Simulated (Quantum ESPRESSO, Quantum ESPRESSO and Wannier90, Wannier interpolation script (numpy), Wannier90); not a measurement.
## Strain and the Hall conductivities of Mo

Aim: follow the Hall conductivities of Mo as the cell is strained.

Program: Quantum ESPRESSO and Wannier90. Level of theory: PBE, plane waves, spinors with spin–orbit coupling; Wannier interpolation. Results are calculated unless marked as measured.

Most raw output is cut from this account.

## Step 1: The starting structure

The structure is cubic, space group Im-3m (No. 229). Conventional cell: a = 3.147 Å, b = 3.147 Å, c = 3.147 Å, α = 90.00°, β = 90.00°, γ = 90.00°. Nearest to Mo lie 8 Mo at 2.73 Å.

The cell is taken from the Crystallography Open Database. 

## Step 2: Self-consistent run, Quantum ESPRESSO

A spin Hall current needs spin–orbit coupling here, so the states are spinors from the start. The run fixes the density and the energy scale for the windows of the Wannier step.

scf.in

```
&control
  calculation = 'scf', prefix = 'w', outdir = './tmp', pseudo_dir = './pseudo'
/
&system
  ibrav = 0, nat = 1, ntyp = 1
  ecutwfc = 68
  occupations = 'smearing', smearing = 'fd', degauss = 0.003675
  nbnd = 29
  noncolin = .true., lspinorb = .true.
/
&electrons
  conv_thr = 1e-09, mixing_beta = 0.4, mixing_mode = 'plain', electron_maxstep = 100
/
CELL_PARAMETERS angstrom
 -1.57341500 1.57341500 1.57341500
 1.57341500 -1.57341500 1.57341500
 1.57341500 1.57341500 -1.57341500
ATOMIC_SPECIES
 Mo 1.0 Mo.upf
ATOMIC_POSITIONS crystal
 Mo 0.00000000 0.00000000 0.00000000
K_POINTS automatic
 9 9 9 0 0 0
```

Launch:

```
$ OMP_NUM_THREADS=1 mpirun -n 4 pw.x -nk 4 -in scf.in > scf.out
```

Wall time 8.5 s (4 MPI ranks of Arm Neoverse V1, shared host); 33 s of CPU time.

This step gave:

| Property | Result |
| --- | --- |
| Fermi energy | 21.43 eV |

The run, held to time reversal, converged; its Fermi energy lies at 21.43 eV on this program's zero.

## Step 3: States on the Wannier mesh

This interface needs every point of a uniform mesh, without symmetry, and many empty states for the outer window.

nscf.in

```
&control
  calculation = 'nscf', prefix = 'w', outdir = './tmp', pseudo_dir = './pseudo', verbosity = 'low'
/
&system
  ibrav = 0, nat = 1, ntyp = 1
  ecutwfc = 68
  occupations = 'smearing', smearing = 'fd', degauss = 0.003675
  nbnd = 46
  noncolin = .true., lspinorb = .true.
  nosym = .true., noinv = .true.
/
&electrons
  conv_thr = 1e-09, mixing_beta = 0.4, mixing_mode = 'plain', electron_maxstep = 100, diago_full_acc = .true.
/
CELL_PARAMETERS angstrom
 -1.57341500 1.57341500 1.57341500
 1.57341500 -1.57341500 1.57341500
 1.57341500 1.57341500 -1.57341500
ATOMIC_SPECIES
 Mo 1.0 Mo.upf
ATOMIC_POSITIONS crystal
 Mo 0.00000000 0.00000000 0.00000000
K_POINTS crystal
216
 0.0000000000 0.0000000000 0.0000000000 0.00462963
 0.0000000000 0.0000000000 0.1666666667 0.00462963
 0.0000000000 0.0000000000 0.3333333333 0.00462963
 ... (the rest of the uniform mesh)
```

Launch:

```
$ OMP_NUM_THREADS=1 mpirun -n 4 pw.x -nk 4 -in nscf.in > nscf.out
```

Elapsed: 70 s, on 4 MPI ranks.

## Step 4: The interface to Wannier90

Overlaps between neighbouring points give spreads and the position operator; the spin matrices serve the spin current.

pw2wan.in

```
&inputpp
  outdir = './tmp', prefix = 'w', seedname = 'w'
  write_mmn = .true., write_amn = .true., write_spn = .true., spn_formatted = .true.
/
```

Launch:

```
$ OMP_NUM_THREADS=1 mpirun -n 4 pw2wannier90.x -in pw2wan.in > pw2wannier90.out
```

The job ended after 25 s (4 MPI ranks).

## Step 5: Wannier90

The subspace is chosen for smoothness across the zone with the frozen states kept; with no localisation steps the functions are the projections of the trial orbitals on that subspace.

w.win

```
num_wann = 18
num_bands = 38
exclude_bands = 1-8
dis_win_max = 62.33
dis_froz_max = 24.43
dis_num_iter = 100
dis_conv_tol = 1e-7
dis_mix_ratio = 0.8
num_iter = 0
conv_tol = 1e-6
conv_window = 4
num_print_cycles = 50
guiding_centres = true
spinors = true
spn_formatted = true
write_u_matrices = true
begin projections
f=0.000000,0.000000,0.000000:s;p;d
end projections
begin unit_cell_cart
ang
 -1.57341500 1.57341500 1.57341500
 1.57341500 -1.57341500 1.57341500
 1.57341500 1.57341500 -1.57341500
end unit_cell_cart
begin atoms_frac
Mo 0.00000000 0.00000000 0.00000000
end atoms_frac
mp_grid = 6 6 6
begin kpoints
 0.0000000000 0.0000000000 0.0000000000
 0.0000000000 0.0000000000 0.1666666667
 0.0000000000 0.0000000000 0.3333333333
 ... (the rest of the uniform mesh)
end kpoints
```

Launch:

```
$ OMP_NUM_THREADS=1 mpirun -n 4 wannier90.x w > wannier90.out
```

Numbers from this step:

| Quantity | Value |
| --- | --- |
| gauge-invariant spread | 16.47 Å² |
| diagonal spread | 2.89e-4 Å² |
| off-diagonal spread | 11.32 Å² |
| total spread | 27.79 Å² |

Interpolated by postw90 (geninterp) along a path through the zone, the model misses the run's bands near the Fermi energy by 9.4 meV r.m.s. (43 meV at most).

## Step 6: Sums over the zone

The spin Berry curvature peaks sharply where spin–orbit coupling splits states near the Fermi energy, so the sum is repeated on finer meshes, and a temperature smooths the occupation step.

A script takes Wannier90's subspace and gauge as they are, with no iterations of its own, and reads the exact spin matrices. Pairs of states closer than 0.02 eV are damped in the spin and orbital sums (the key broadening serves the optics alone). Meshes are rounded to multiples of the Wannier mesh, and the results are averaged over the point group, which imposes its zeros and equalities. 

berry.in

```
seed = w
model = wannier90
reduce_mesh = true
fermi_energy = 21.43306
temperature = 300
threads = 4
electrons = 6
meshes = 42 42 42  96 96 96  144 144 144
outer_window = 14.02 62.33
frozen_window = 14.02 24.43
broadening = 0.2
```

Launch:

```
$ python berry.py berry.in
```

Wall time 34 s (4 threads); peak memory 0.33 GiB; 2.1 min of CPU time.

Counting electrons on the dense mesh moves the Fermi energy by +50 meV from the typed one; the mesh and smearing of the self-consistent run and the miss of the model all enter. All sums of the script use the moved value.

The model follows the run's bands within 1.5 eV of the Fermi energy to 9.4 meV r.m.s. and 43 meV at worst, inside the 50 and 400 meV that were set as limits.

On the meshes from coarse to fine the spin Hall component z:xy at 300 K reads -260, -262 and -263 (hbar/e) S/cm. The last step changes it by under 1 %, so at the Fermi energy the sum has settled for this model.

T = 300 K, mesh [144, 144, 144]. The spin Hall conductivity, z:xy = x:yz = y:zx by shift of the Fermi energy, zero at the neutral filling:

```
shift of the Fermi energy (eV)  spin Hall conductivity, z:xy = x:yz = y:zx ((hbar/e) S/cm)
                         -1.50                                                        -287
                         -1.40                                                        -357
                         -1.35                                                        -334
                         -1.25                                                        -354
                         -1.20                                                        -383
                         -1.10                                                        -418
                         -1.00                                                        -404
                         -0.95                                                        -393
                         -0.85                                                        -372
                         -0.75                                                        -356
                         -0.70                                                        -349
                         -0.60                                                        -336
                         -0.55                                                        -327
                         -0.45                                                        -307
                         -0.35                                                        -292
                         -0.30                                                        -286
                         -0.20                                                        -277
                         -0.10                                                        -269
                         -0.05                                                        -266
                          0.00                                                        -263
                          0.05                                                        -260
                          0.10                                                        -257
                          0.20                                                        -249
                          0.30                                                        -239
                          0.35                                                        -234
                          0.45                                                        -226
                          0.55                                                        -220
                          0.60                                                        -216
                          0.70                                                        -211
                          0.75                                                        -209
                          0.85                                                        -203
                          0.95                                                        -194
                          1.00                                                        -190
                          1.10                                                        -177
                          1.20                                                        -179
                          1.25                                                        -157
                          1.35                                                       -15.7
                          1.40                                                        93.2
                          1.50                                                         176
```

## Step 7: The state with spin–orbit coupling, Quantum ESPRESSO

The cell is changed (axial strain -0.040, counted from the unstrained cell), and the chain is run anew.

The cell differs from the one that the last finished run ended in (α 109.5 → 107.9°, β 109.5 → 107.9°, γ 109.5 → 112.7°; other edges change by under 0.2 %).

scf.in: that of step 2 with these lines changed.

```diff
@@ -14,5 +14,5 @@
 CELL_PARAMETERS angstrom
- -1.57341500 1.57341500 1.57341500
- 1.57341500 -1.57341500 1.57341500
- 1.57341500 1.57341500 -1.57341500
+ -1.60585996 1.60585996 1.51047840
+ 1.60585996 -1.60585996 1.51047840
+ 1.60585996 1.60585996 -1.51047840
 ATOMIC_SPECIES
```

Launch:

```
$ OMP_NUM_THREADS=1 mpirun -n 4 pw.x -nk 4 -in scf.in > scf.out
```

Elapsed: 17 s, on 4 MPI ranks; 67 s of CPU time.

Numbers from this step:

```yaml
fermi_energy: 21.45 eV
```

The run, held to time reversal, converged; its Fermi energy lies at 21.45 eV on this program's zero.

## Step 8: Wannier90

Wannier90 is run for this member, with no localisation steps.

w.win: that of step 5 with these lines changed.

```diff
@@ -3,4 +3,4 @@
 exclude_bands = 1-8
-dis_win_max = 62.33
-dis_froz_max = 24.43
+dis_win_max = 62.26
+dis_froz_max = 24.45
 dis_num_iter = 100
@@ -21,5 +21,5 @@
 ang
- -1.57341500 1.57341500 1.57341500
- 1.57341500 -1.57341500 1.57341500
- 1.57341500 1.57341500 -1.57341500
+ -1.60585996 1.60585996 1.51047840
+ 1.60585996 -1.60585996 1.51047840
+ 1.60585996 1.60585996 -1.51047840
 end unit_cell_cart
```

Launch:

```
$ OMP_NUM_THREADS=1 mpirun -n 4 wannier90.x w > wannier90.out
```

Wannier90's subspace iteration was stopped at its cap, which is common practice; the check of the interpolation is the first test of the model.

This step gave:

- gauge-invariant spread: 16.50 Å²
- diagonal spread: 2.86e-4 Å²
- off-diagonal spread: 11.44 Å²
- total spread: 27.94 Å²

Interpolated by postw90 (geninterp) along a path through the zone, the model misses the run's bands near the Fermi energy by 12 meV r.m.s. (47 meV at most).

## Step 9: Interpolation on dense meshes

The same sums are made on Wannier90's model.

berry.in

```
seed = w
model = wannier90
reduce_mesh = true
fermi_energy = 21.45371
temperature = 300
threads = 4
electrons = 6
meshes = 36 36 36  78 78 78  114 114 114
outer_window = 14.02 62.26
frozen_window = 14.02 24.45
broadening = 0.2
```

Launch:

```
$ python berry.py berry.in
```

The job ended after 36 s (4 threads; peak memory 0.33 GiB; 2.3 min of CPU time).

The model follows the run's bands within 1.5 eV of the Fermi energy to 12 meV r.m.s. and 47 meV at worst, inside the 50 and 400 meV that were set as limits.

On the meshes from coarse to fine the spin Hall component z:xy at 300 K reads -292, -288 and -288 (hbar/e) S/cm. The last step changes it by under 1 %, so at the Fermi energy the sum has settled for this model.

## Step 10: The other members

The remaining members follow the same steps, on meshes that follow the cell. Their meshes and the values on the three meshes of the zone sum are listed; a run whose values don't stand shows the reason.

```
                run  SCF mesh  Wannier mesh   finest sum  spin Hall value on the three meshes
axial strain -0.020     9×9×9         6×6×6  114×114×114                     -260, -271, -270
axial strain +0.020     9×9×9         6×6×6  114×114×114                     -277, -276, -276
axial strain +0.040     9×9×9         6×6×6  114×114×114                     -301, -304, -304
```

## Step 11: Side by side

```
                run  spin Hall conductivity ((hbar/e) S/cm)  miss along the path near the Fermi energy, r.m.s. (eV)
         unstrained                                    -263                                                  0.0094
axial strain -0.040                                    -288                                                  0.0125
axial strain -0.020                                    -270                                                  0.0129
axial strain +0.020                                    -276                                                  0.0149
axial strain +0.040                                    -304                                                  0.0163
```

The runs together, line z:xy. Spin Hall conductivity, z:xy against shift of the Fermi energy, zero at the neutral filling; values in (hbar/e) S/cm:

```
shift of the Fermi energy (eV)  unstrained  axial strain -0.040  axial strain -0.020  axial strain +0.020  axial strain +0.040
                          -1.4        -357                 -450                 -484                 -190                 -175
                          -1.2        -383                 -613                 -582                 -317                 -269
                          -1.0        -404                 -573                 -448                 -400                 -456
                          -0.8        -364                 -413                 -379                 -351                 -358
                          -0.6        -336                 -359                 -346                 -322                 -321
                          -0.4        -299                 -313                 -303                 -295                 -306
                          -0.2        -277                 -292                 -280                 -287                 -314
                           0.0        -263                 -288                 -270                 -275                 -304
                           0.2        -249                 -281                 -258                 -259                 -280
                           0.4        -230                 -262                 -238                 -237                 -254
                           0.6        -216                 -249                 -220                 -219                 -229
                           0.8        -206                 -244                 -202                 -198                 -181
                           1.0        -190                 -293                 -190                 -168                 -123
                           1.2        -179                 -187                 -145                 -113                -61.1
                           1.4        93.2                -31.2                -24.0                  233                  154
```

The three components z:xy, x:yz and y:zx, in (ħ/e) S/cm:

```
                run  z:xy  x:yz  y:zx
         unstrained  -263  -263  -263
axial strain -0.040  -288  -311  -324
axial strain -0.020  -270  -274  -280
axial strain +0.020  -276  -264  -279
axial strain +0.040  -304  -274  -306
```

## Step 12: A law for the trend

If no state crosses the Fermi energy abruptly, the value should move smoothly with the strain ε, and a parabola σ = c0 + c1 ε + c2 ε² should hold the slope and its change. Runs flagged as in doubt, or whose last mesh step exceeds 10 %, are not used. The run “unstrained” is left out of the fit.

```
     ε  computed ((hbar/e) S/cm)   fit  residual
-0.040                      -288  -288         0
-0.020                      -270  -269        -1
 0.020                      -276  -277         1
 0.040                      -304  -304         0
```

Least squares gives c0 = -265.3, c1 = -190 and c2 = -19170 (hbar/e) S/cm, with an r.m.s. residual of 0.63. At ε = 0.000 the fit gives (-265.3) + (-190) × (0.000) + (-19170) × (0.000)² = -265, and the run left out has -263.

## Step 13: What came out

```json
{
 "spin Hall conductivity z:xy, unstrained": "-263 (hbar/e) S/cm",
 "spin Hall conductivity z:xy, axial strain -0.040": "-288 (hbar/e) S/cm",
 "spin Hall conductivity z:xy, axial strain -0.020": "-270 (hbar/e) S/cm",
 "spin Hall conductivity z:xy, axial strain +0.020": "-276 (hbar/e) S/cm",
 "spin Hall conductivity z:xy, axial strain +0.040": "-304 (hbar/e) S/cm"
}
```

**Reading.** The component that moves most, y:zx, spans -324 to -263 (ħ/e) S/cm over the 5 runs whose values stand, and z:xy spans -304 to -263. The fit misses the run left out by 2 (hbar/e) S/cm, against a spread of 41 over the series. All runs share the errors of the recipe, which such a test can't show. Axial strain changes the main axis by the stated share at fixed volume. Only the intrinsic part is computed; wherever there are carriers, scattering adds side-jump and skew parts of either sign.

[Logs and program files are shortened in this print: banners, set-up blocks, solver, clock and traceback lines can be left out without a mark of their own.]

[Logs are printed without paths, hosts, clocks, repeated set-up lines and the standing remarks that a program may print on its own settings, such as how far it seeks lower states.]

[Hosts, paths, dates, database ids (printed as entryN), source tags and the programs' standing remarks are cut or masked in the printed files.]

[Where a cell is said to come from a database of computed structures, the database is the Materials Project.]

[Lattice constants of own cells that a recipe calls measured were typed without a cited source.]

[This study's Quantum ESPRESSO runs used version 7.5.]
